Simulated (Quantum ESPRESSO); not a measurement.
# GaSb (F-43m): what a setting does to the phonons, part 2 of 3

Wanted: convergence of the phonon frequencies of GaSb (F-43m).

Quantum ESPRESSO 7.5; DFT LDA, scalar-relativistic, plane waves, GBRV ultrasoft pseudopotentials.

So far. Step 2 (A first look): No gap opens on this mesh, so smearing is kept; the start stands at -1.7 GPa. Step 4 (Ground state): The cell stands at -0.072 GPa, close enough for phonons. The relaxed cell has a = 6.047 Å (conventional setting).

The database entry behind the starting cell differs from later determinations by our own check (about 0.4 % long), so it need not match the best structure at ambient conditions.

### 5. Linear response at Γ

At q = 0 one unit cell holds all displacements; symmetry groups them into irreducible representations that are solved one by one. With smeared occupations no response to a homogeneous field can be asked.

Input file ph.in:

```
phonons
 &inputph
    prefix='x',
    outdir='./tmp',
    fildyn='g.dyn',
    tr2_ph=1.0d-18,
    alpha_mix(1)=0.4,
    nmix_ph=8,
 /
0.000000000000 0.000000000000 0.000000000000
```

On the command line:

```bash
OMP_NUM_THREADS=1 mpirun -n 8 ph.x -nk 8 -in ph.in > ph.out
```

Log:

```text
[banners, grids, parts of the stress and lines that vanish by symmetry left out]
[banner, memory and clock lines left out]
Program PHONON v.7.5

     ./tmp/x.save/

     IMPORTANT: XC functional enforced from input :
     Exchange-correlation= PZ
                           (   1   1   0   0   0   0   0)
     Any further DFT definition will be discarded
     Please, verify this is what you really want

     G-vector sticks info

     Check: negative core charge=   -0.000001
     Reading collected, re-writing distributed wavefunctions in ./tmp/

     Number and degeneracy of irreps per q-point
       N         xq(1)         xq(2)         xq(3)   N irreps
       1   0.000000000   0.000000000   0.000000000       2
        3   3

     Calculation of q =    0.0000000   0.0000000   0.0000000

     phonons

     bravais-lattice index     =            2
     lattice parameter (alat)  =      11.4265  a.u.
     unit-cell volume          =     372.9781 (a.u.)^3
     number of atoms/cell      =            2
     number of atomic types    =            2
     kinetic-energy cut-off    =      50.0000  Ry
     charge density cut-off    =     400.0000  Ry
     convergence threshold     =      1.0E-18
     beta                      =       0.4000
     number of iterations used =            8
     Exchange-correlation= PZ
                           (   1   1   0   0   0   0   0)

     celldm(1)=   11.42653  celldm(2)=    0.00000  celldm(3)=    0.00000
     celldm(4)=    0.00000  celldm(5)=    0.00000  celldm(6)=    0.00000

     crystal axes: (cart. coord. in units of alat)
               a(1) = ( -0.5000  0.0000  0.5000 )
               a(2) = (  0.0000  0.5000  0.5000 )
               a(3) = ( -0.5000  0.5000  0.0000 )

     reciprocal axes: (cart. coord. in units 2 pi/alat)
               b(1) = ( -1.0000 -1.0000  1.0000 )
               b(2) = (  1.0000  1.0000  1.0000 )
               b(3) = ( -1.0000  1.0000 -1.0000 )

     Atoms inside the unit cell:

     Cartesian axes

     site n.  atom      mass           positions (alat units)
        1  Ga     69.7230   tau(    1) = (    0.00000    0.00000    0.00000  )
        2  Sb    121.7600   tau(    2) = (   -0.25000    0.25000    0.25000  )

     Computing dynamical matrix for
                    q = (   0.0000000   0.0000000   0.0000000 )

     25 Sym.Ops. (with q -> -q+G )

     G cutoff = 1322.9064  (  50333 G-vectors)     FFT grid: ( 54, 54, 54)
     G cutoff =  661.4532  (  17933 G-vectors)  smooth grid: ( 40, 40, 40)

     number of k points=    47  Marzari-Vanderbilt smearing, width (Ry)=  0.0200
                       cart. coord. in units 2pi/alat
        k(    1) = (   0.0000000   0.0000000   0.0000000), wk =   0.0020000
        k(    2) = (  -0.1000000   0.1000000  -0.1000000), wk =   0.0160000
        k(    3) = (  -0.2000000   0.2000000  -0.2000000), wk =   0.0160000
        [... further k-points left out ...]

     PseudoPot. # 1 for Ga read from file:
     ./pseudo/Ga.upf
     Pseudo is Ultrasoft + core correction, Zval = 19.0
     Using radial grid of  871 points,  6 beta functions with:
                l(1) =   0
                l(2) =   0
                l(3) =   1
                l(4) =   1
                l(5) =   2
                l(6) =   2
     Q(r) pseudized with  8 coefficients,  rinner =    1.250   1.250   1.250
                                                       1.250   1.250

     PseudoPot. # 2 for Sb read from file:
     ./pseudo/Sb.upf
     Pseudo is Ultrasoft + core correction, Zval = 15.0
     Using radial grid of  891 points,  6 beta functions with:
                l(1) =   0
                l(2) =   0
                l(3) =   1
                l(4) =   1
                l(5) =   2
                l(6) =   2
     Q(r) pseudized with  8 coefficients,  rinner =    1.350   1.350   1.350
                                                       1.350   1.350

     Mode symmetry, T_d (-43m)  point group:

     Atomic displacements:
     There are    2 irreducible representations

     Representation     1      3 modes -  To be done

     Representation     2      3 modes -  To be done

     Alpha used in Ewald sum =   2.8000

     Representation #   1 modes #   1   2   3

     Self-consistent Calculation
      iter #   1   av.it.:   8.3
      thresh= 1.000E-02 alpha_mix =  0.400 |ddv_scf|^2 =  1.280E-06
      iter #   2   av.it.:  16.0
      thresh= 1.131E-04 alpha_mix =  0.400 |ddv_scf|^2 =  7.008E-08
      iter #   3   av.it.:  16.8
      thresh= 2.647E-05 alpha_mix =  0.400 |ddv_scf|^2 =  1.320E-09
      iter #   4   av.it.:  17.7
      thresh= 3.633E-06 alpha_mix =  0.400 |ddv_scf|^2 =  7.171E-12
      iter #   5   av.it.:  18.0
      thresh= 2.678E-07 alpha_mix =  0.400 |ddv_scf|^2 =  1.012E-12
      iter #   6   av.it.:  18.3
      thresh= 1.006E-07 alpha_mix =  0.400 |ddv_scf|^2 =  6.222E-14
      iter #   7   av.it.:  18.7
      thresh= 2.494E-08 alpha_mix =  0.400 |ddv_scf|^2 =  1.655E-15
      iter #   8   av.it.:  18.2
      thresh= 4.068E-09 alpha_mix =  0.400 |ddv_scf|^2 =  7.987E-18
      iter #   9   av.it.:  18.3
      thresh= 2.826E-10 alpha_mix =  0.400 |ddv_scf|^2 =  1.314E-18
      iter #  10   av.it.:  18.9
      thresh= 1.147E-10 alpha_mix =  0.400 |ddv_scf|^2 =  1.978E-20

     End of self-consistent calculation

     Convergence has been achieved

     Representation #   2 modes #   4   5   6

     Self-consistent Calculation
      iter #   1   av.it.:  10.0
      thresh= 1.000E-02 alpha_mix =  0.400 |ddv_scf|^2 =  3.644E-06
      iter #   2   av.it.:  15.9
      thresh= 1.909E-04 alpha_mix =  0.400 |ddv_scf|^2 =  4.672E-07
      iter #   3   av.it.:  17.0
      thresh= 6.835E-05 alpha_mix =  0.400 |ddv_scf|^2 =  1.641E-08
      iter #   4   av.it.:  18.8
      thresh= 1.281E-05 alpha_mix =  0.400 |ddv_scf|^2 =  6.201E-11
      iter #   5   av.it.:  18.6
      thresh= 7.874E-07 alpha_mix =  0.400 |ddv_scf|^2 =  6.141E-12
      iter #   6   av.it.:  18.7
      thresh= 2.478E-07 alpha_mix =  0.400 |ddv_scf|^2 =  1.529E-13
      iter #   7   av.it.:  18.8
      thresh= 3.910E-08 alpha_mix =  0.400 |ddv_scf|^2 =  6.835E-15
      iter #   8   av.it.:  19.0
      thresh= 8.267E-09 alpha_mix =  0.400 |ddv_scf|^2 =  1.301E-16
      iter #   9   av.it.:  17.9
      thresh= 1.141E-09 alpha_mix =  0.400 |ddv_scf|^2 =  1.758E-17
      iter #  10   av.it.:  19.3
      thresh= 4.193E-10 alpha_mix =  0.400 |ddv_scf|^2 =  3.399E-19

     End of self-consistent calculation

     Convergence has been achieved

     Number of q in the star =    1
     List of q in the star:
          1   0.000000000   0.000000000   0.000000000

     Diagonalizing the dynamical matrix

     q = (    0.000000000   0.000000000   0.000000000 )

 **************************************************************************
     freq (    1) =      -0.237326 [THz] =      -7.916346 [cm-1]
     freq (    2) =      -0.237326 [THz] =      -7.916346 [cm-1]
     freq (    3) =      -0.237326 [THz] =      -7.916346 [cm-1]
     freq (    4) =       6.652515 [THz] =     221.904028 [cm-1]
     freq (    5) =       6.652515 [THz] =     221.904028 [cm-1]
     freq (    6) =       6.652515 [THz] =     221.904028 [cm-1]
 **************************************************************************

     Mode symmetry, T_d (-43m)  point group:

     freq (   1-   3) =         -7.9  [cm-1]   --> T_2  G_15 P_4   I+R
     freq (   4-   6) =        221.9  [cm-1]   --> T_2  G_15 P_4   I+R
```

The job ended after 3.2 min (8 MPI ranks of Arm Neoverse V1, shared host).

Numbers from this step:

```
largest acoustic frequency at the zone centre before the sum rule : -7.92 cm⁻¹
highest optical zone-centre mode (no LO-TO term)                  : 221.9 cm⁻¹
lowest optical zone-centre mode                                   : 221.9 cm⁻¹
```

The acoustic modes at Γ come out as far as 7.9 cm⁻¹ from zero, where they should vanish, a small numerical error.

### 6. Modes with the sum rule

A rigid shift of the crystal must cost nothing, but grids and finite bases break this; the acoustic sum rule is imposed before the matrix is diagonalised again.

Input file dynmat.in:

```
 &input
    fildyn='g.dyn',
    asr='simple',
    fileig='dynmat.eig',
 /
```

On the command line:

```bash
dynmat.x -in dynmat.in > dynmat.out
```

Log:

```text
[banner, memory and clock lines left out]
Program DYNMAT v.7.5

     Reading Dynamical Matrix from file g.dyn
     ...Force constants read
     ...epsilon and Z* not read (not found on file)
     A direction for q was not specified:TO-LO splitting will be absent

     Polarizability (A^3 units)
     multiply by 1.000000 for Clausius-Mossotti correction
         0.000000    0.000000    0.000000
         0.000000    0.000000    0.000000
         0.000000    0.000000    0.000000

     IR activities are in (D/A)^2/amu units

# mode   [cm-1]    [THz]      IR
    1     -0.00   -0.0000    0.0000
    2      0.00    0.0000    0.0000
    3      0.00    0.0000    0.0000
    4    222.08    6.6577    0.0000
    5    222.08    6.6577    0.0000
    6    222.08    6.6577    0.0000
```

It took 0.46 s on 1 thread.

Numbers from this step:

| Item | Value |
| --- | --- |
| highest optical zone-centre mode (no LO-TO term) | 222.1 cm⁻¹ |
| lowest optical zone-centre mode | 222.1 cm⁻¹ |

Unit eigenvectors of the mass-weighted matrix after the sum rule; no LO-TO term. The modes at Γ (shares of kinetic energy by element, %):

```csv
mode,frequency (cm⁻¹),symmetry,Ga %,Sb %
1,0.0,acoustic,36,64
2,0.0,acoustic,36,64
3,0.0,acoustic,36,64
4,222.1,T2,64,36
5,222.1,T2,64,36
6,222.1,T2,64,36
```

Displacements in mode 5 (222.1 cm⁻¹), the largest set to 1:
```
Ga1  0.00  0.00  1.00
Sb2  0.00  0.00 -0.57
```

The rule moves no optical mode by more than 0.2 cm⁻¹.

### 7. Ground state, k mesh 4×4×4

The response is a sum over the zone, so the k mesh is scanned at a fixed cell.

Input file scf.in:

```
 &control
    calculation='scf',
    prefix='x',
    outdir='./tmp',
    pseudo_dir='./pseudo',
    tprnfor=.true.,
    tstress=.true.,
 /
 &system
    ibrav=2,
    celldm(1)=11.42653187,
    nat=2,
    ntyp=2,
    ecutwfc=50.0,
    ecutrho=400.0,
    occupations='smearing',
    smearing='mv',
    degauss=0.02,
 /
 &electrons
    conv_thr=1.0d-12,
    mixing_beta=0.7,
    electron_maxstep=100,
 /
ATOMIC_SPECIES
 Ga     69.7230  Ga.upf
 Sb    121.7600  Sb.upf
ATOMIC_POSITIONS crystal
 Ga     0.000000000   0.000000000   0.000000000
 Sb     0.250000000   0.250000000   0.250000000
K_POINTS automatic
 4 4 4 0 0 0
```

On the command line:

```bash
OMP_NUM_THREADS=1 mpirun -n 8 pw.x -nk 8 -in scf.in > scf.out
```

Log:

```text
[banners, grids, parts of the stress and lines that vanish by symmetry left out]
[banner, memory and clock lines left out]
Program PWSCF v.7.5

[...]
kinetic-energy cutoff     =      50.0000  Ry
     charge density cutoff     =     400.0000  Ry
     scf convergence threshold =      1.0E-12
[...]
Exchange-correlation=  SLA  PZ   NOGX NOGC
                           (   1   1   0   0   0   0   0)
[...]
24 Sym. Ops. (no inversion) found
[...]
number of k points=     8  Marzari-Vanderbilt smearing, width (Ry)=  0.0200
[...]
End of self-consistent calculation
[...]
the Fermi energy is     8.5779 ev
!    total energy              =    -599.54737917 Ry
[...]
convergence has been achieved in  16 iterations
[...]
atom    1 type  1   force =     0.00000000    0.00000000    0.00000000
     atom    2 type  2   force =     0.00000000    0.00000000    0.00000000
     Total force =     0.000000     Total SCF correction =     0.000000
[...]
total   stress  (Ry/bohr**3)                   (kbar)     P=        5.13
[...]
XML data file, charge density, pseudopotentials, collected wavefunctions
```

The job ended after 4.6 s (8 MPI ranks; 36 s of CPU time).

### 8. Zone-centre response, k mesh 4×4×4

It starts from a fresh copy of the ground state of step 7.

Changes to ph.in since step 5:

```diff
@@ -4,3 +4,3 @@
     outdir='./tmp',
-    fildyn='g.dyn',
+    fildyn='s.dyn',
     tr2_ph=1.0d-18,
```

On the command line:

```bash
OMP_NUM_THREADS=1 mpirun -n 8 ph.x -nk 8 -in ph.in > ph.out
```

Log:

```text
[banners, grids, parts of the stress and lines that vanish by symmetry left out]
[banner, memory and clock lines left out]
Program PHONON v.7.5

[...]
Exchange-correlation= PZ
                           (   1   1   0   0   0   0   0)
[...]
kinetic-energy cut-off    =      50.0000  Ry
     charge density cut-off    =     400.0000  Ry
     convergence threshold     =      1.0E-18
[...]
Exchange-correlation= PZ
                           (   1   1   0   0   0   0   0)
[...]
q = (   0.0000000   0.0000000   0.0000000 )
     25 Sym.Ops. (with q -> -q+G )
     G cutoff = 1322.9064  (  50333 G-vectors)     FFT grid: ( 54, 54, 54)
     G cutoff =  661.4532  (  17933 G-vectors)  smooth grid: ( 40, 40, 40)
     number of k points=     8  Marzari-Vanderbilt smearing, width (Ry)=  0.0200
[...]
Mode symmetry, T_d (-43m)  point group:
[...]
Representation #   1 modes #   1   2   3
[...]
End of self-consistent calculation
     Convergence has been achieved
     Representation #   2 modes #   4   5   6
[...]
End of self-consistent calculation
     Convergence has been achieved
[...]
q = (    0.000000000   0.000000000   0.000000000 )
[...]
freq (    1) =      -0.238779 [THz] =      -7.964795 [cm-1]
     freq (    2) =      -0.238779 [THz] =      -7.964795 [cm-1]
     freq (    3) =      -0.238779 [THz] =      -7.964795 [cm-1]
     freq (    4) =       6.233965 [THz] =     207.942684 [cm-1]
     freq (    5) =       6.233965 [THz] =     207.942684 [cm-1]
     freq (    6) =       6.233965 [THz] =     207.942684 [cm-1]
[...]
Mode symmetry, T_d (-43m)  point group:
     freq (   1-   3) =         -8.0  [cm-1]   --> T_2  G_15 P_4   I+R
     freq (   4-   6) =        207.9  [cm-1]   --> T_2  G_15 P_4   I+R
```

Wall time 62 s (8 MPI ranks); 8.1 min of CPU time.

### 9. Self-consistent run for the response, k mesh 6×6×6

Changes to scf.in since step 7:

```diff
@@ -31,2 +31,2 @@
 K_POINTS automatic
- 4 4 4 0 0 0
+ 6 6 6 0 0 0
```

On the command line:

```bash
OMP_NUM_THREADS=1 mpirun -n 8 pw.x -nk 8 -in scf.in > scf.out
```

Log:

```text
[banners, grids, parts of the stress and lines that vanish by symmetry left out]
[banner, memory and clock lines left out]
Program PWSCF v.7.5

[...]
kinetic-energy cutoff     =      50.0000  Ry
     charge density cutoff     =     400.0000  Ry
     scf convergence threshold =      1.0E-12
[...]
Exchange-correlation=  SLA  PZ   NOGX NOGC
                           (   1   1   0   0   0   0   0)
[...]
24 Sym. Ops. (no inversion) found
[...]
number of k points=    16  Marzari-Vanderbilt smearing, width (Ry)=  0.0200
[...]
End of self-consistent calculation
[...]
the Fermi energy is     8.3899 ev
!    total energy              =    -599.56026781 Ry
[...]
convergence has been achieved in  15 iterations
[...]
atom    1 type  1   force =     0.00000000   -0.00000000    0.00000000
     atom    2 type  2   force =    -0.00000000    0.00000000   -0.00000000
     Total force =     0.000000     Total SCF correction =     0.000000
[...]
total   stress  (Ry/bohr**3)                   (kbar)     P=       -1.15
[...]
XML data file, charge density, pseudopotentials, collected wavefunctions
```

It took 6 s on 8 MPI ranks; 47 s of CPU time.

### 10. Linear response at Γ, k mesh 6×6×6

It starts from a fresh copy of the ground state of step 9.

ph.in is that of step 8.

On the command line:

```bash
OMP_NUM_THREADS=1 mpirun -n 8 ph.x -nk 8 -in ph.in > ph.out
```

Log:

```text
[banners, grids, parts of the stress and lines that vanish by symmetry left out]
[banner, memory and clock lines left out]
Program PHONON v.7.5

[...]
Exchange-correlation= PZ
                           (   1   1   0   0   0   0   0)
[...]
kinetic-energy cut-off    =      50.0000  Ry
     charge density cut-off    =     400.0000  Ry
     convergence threshold     =      1.0E-18
[...]
Exchange-correlation= PZ
                           (   1   1   0   0   0   0   0)
[...]
q = (   0.0000000   0.0000000   0.0000000 )
     25 Sym.Ops. (with q -> -q+G )
     G cutoff = 1322.9064  (  50333 G-vectors)     FFT grid: ( 54, 54, 54)
     G cutoff =  661.4532  (  17933 G-vectors)  smooth grid: ( 40, 40, 40)
     number of k points=    16  Marzari-Vanderbilt smearing, width (Ry)=  0.0200
[...]
Mode symmetry, T_d (-43m)  point group:
[...]
Representation #   1 modes #   1   2   3
[...]
End of self-consistent calculation
     Convergence has been achieved
     Representation #   2 modes #   4   5   6
[...]
End of self-consistent calculation
     Convergence has been achieved
[...]
q = (    0.000000000   0.000000000   0.000000000 )
[...]
freq (    1) =      -0.226391 [THz] =      -7.551590 [cm-1]
     freq (    2) =      -0.226391 [THz] =      -7.551590 [cm-1]
     freq (    3) =      -0.226391 [THz] =      -7.551590 [cm-1]
     freq (    4) =       6.719204 [THz] =     224.128506 [cm-1]
     freq (    5) =       6.719204 [THz] =     224.128506 [cm-1]
     freq (    6) =       6.719204 [THz] =     224.128506 [cm-1]
[...]
Mode symmetry, T_d (-43m)  point group:
     freq (   1-   3) =         -7.6  [cm-1]   --> T_2  G_15 P_4   I+R
     freq (   4-   6) =        224.1  [cm-1]   --> T_2  G_15 P_4   I+R
```

Run time: 87 s. Hardware: 8 MPI ranks; 12 min of CPU time.

### 11. Self-consistent run for the response, k mesh 8×8×8

Changes to scf.in since step 9:

```diff
@@ -31,2 +31,2 @@
 K_POINTS automatic
- 6 6 6 0 0 0
+ 8 8 8 0 0 0
```

On the command line:

```bash
OMP_NUM_THREADS=1 mpirun -n 8 pw.x -nk 8 -in scf.in > scf.out
```

Log:

```text
[banners, grids, parts of the stress and lines that vanish by symmetry left out]
[banner, memory and clock lines left out]
Program PWSCF v.7.5

[...]
kinetic-energy cutoff     =      50.0000  Ry
     charge density cutoff     =     400.0000  Ry
     scf convergence threshold =      1.0E-12
[...]
Exchange-correlation=  SLA  PZ   NOGX NOGC
                           (   1   1   0   0   0   0   0)
[...]
24 Sym. Ops. (no inversion) found
[...]
number of k points=    29  Marzari-Vanderbilt smearing, width (Ry)=  0.0200
[...]
End of self-consistent calculation
[...]
the Fermi energy is     8.4223 ev
!    total energy              =    -599.56214628 Ry
[...]
convergence has been achieved in  16 iterations
[...]
atom    1 type  1   force =     0.00000000    0.00000000    0.00000000
     atom    2 type  2   force =     0.00000000    0.00000000   -0.00000000
     Total force =     0.000000     Total SCF correction =     0.000000
[...]
total   stress  (Ry/bohr**3)                   (kbar)     P=       -0.88
[...]
XML data file, charge density, pseudopotentials, collected wavefunctions
```

It took 9 s on 8 MPI ranks; 72 s of CPU time.

### 12. Linear response at Γ, k mesh 8×8×8

It starts from a fresh copy of the ground state of step 11.

ph.in is that of step 10.

On the command line:

```bash
OMP_NUM_THREADS=1 mpirun -n 8 ph.x -nk 8 -in ph.in > ph.out
```

Log:

```text
[banners, grids, parts of the stress and lines that vanish by symmetry left out]
[banner, memory and clock lines left out]
Program PHONON v.7.5

[...]
Exchange-correlation= PZ
                           (   1   1   0   0   0   0   0)
[...]
kinetic-energy cut-off    =      50.0000  Ry
     charge density cut-off    =     400.0000  Ry
     convergence threshold     =      1.0E-18
[...]
Exchange-correlation= PZ
                           (   1   1   0   0   0   0   0)
[...]
q = (   0.0000000   0.0000000   0.0000000 )
     25 Sym.Ops. (with q -> -q+G )
     G cutoff = 1322.9064  (  50333 G-vectors)     FFT grid: ( 54, 54, 54)
     G cutoff =  661.4532  (  17933 G-vectors)  smooth grid: ( 40, 40, 40)
     number of k points=    29  Marzari-Vanderbilt smearing, width (Ry)=  0.0200
[...]
Mode symmetry, T_d (-43m)  point group:
[...]
Representation #   1 modes #   1   2   3
[...]
End of self-consistent calculation
     Convergence has been achieved
     Representation #   2 modes #   4   5   6
[...]
End of self-consistent calculation
     Convergence has been achieved
[...]
q = (    0.000000000   0.000000000   0.000000000 )
[...]
freq (    1) =      -0.235330 [THz] =      -7.849774 [cm-1]
     freq (    2) =      -0.235330 [THz] =      -7.849774 [cm-1]
     freq (    3) =      -0.235330 [THz] =      -7.849774 [cm-1]
     freq (    4) =       6.601812 [THz] =     220.212734 [cm-1]
     freq (    5) =       6.601812 [THz] =     220.212734 [cm-1]
     freq (    6) =       6.601812 [THz] =     220.212734 [cm-1]
[...]
Mode symmetry, T_d (-43m)  point group:
     freq (   1-   3) =         -7.8  [cm-1]   --> T_2  G_15 P_4   I+R
     freq (   4-   6) =        220.2  [cm-1]   --> T_2  G_15 P_4   I+R
```

Wall time 2.3 min (8 MPI ranks).

[end of part 2 of 3]

[Host names and launcher messages were left out of these logs when they were recorded.]

[Logs are printed without paths, hosts, clocks, repeated set-up lines and the standing remarks that a program may print on its own settings, such as how far it seeks lower states.]

[Hosts, paths, dates, database ids (printed as entryN), source tags and the programs' standing remarks are cut or masked in the printed files.]
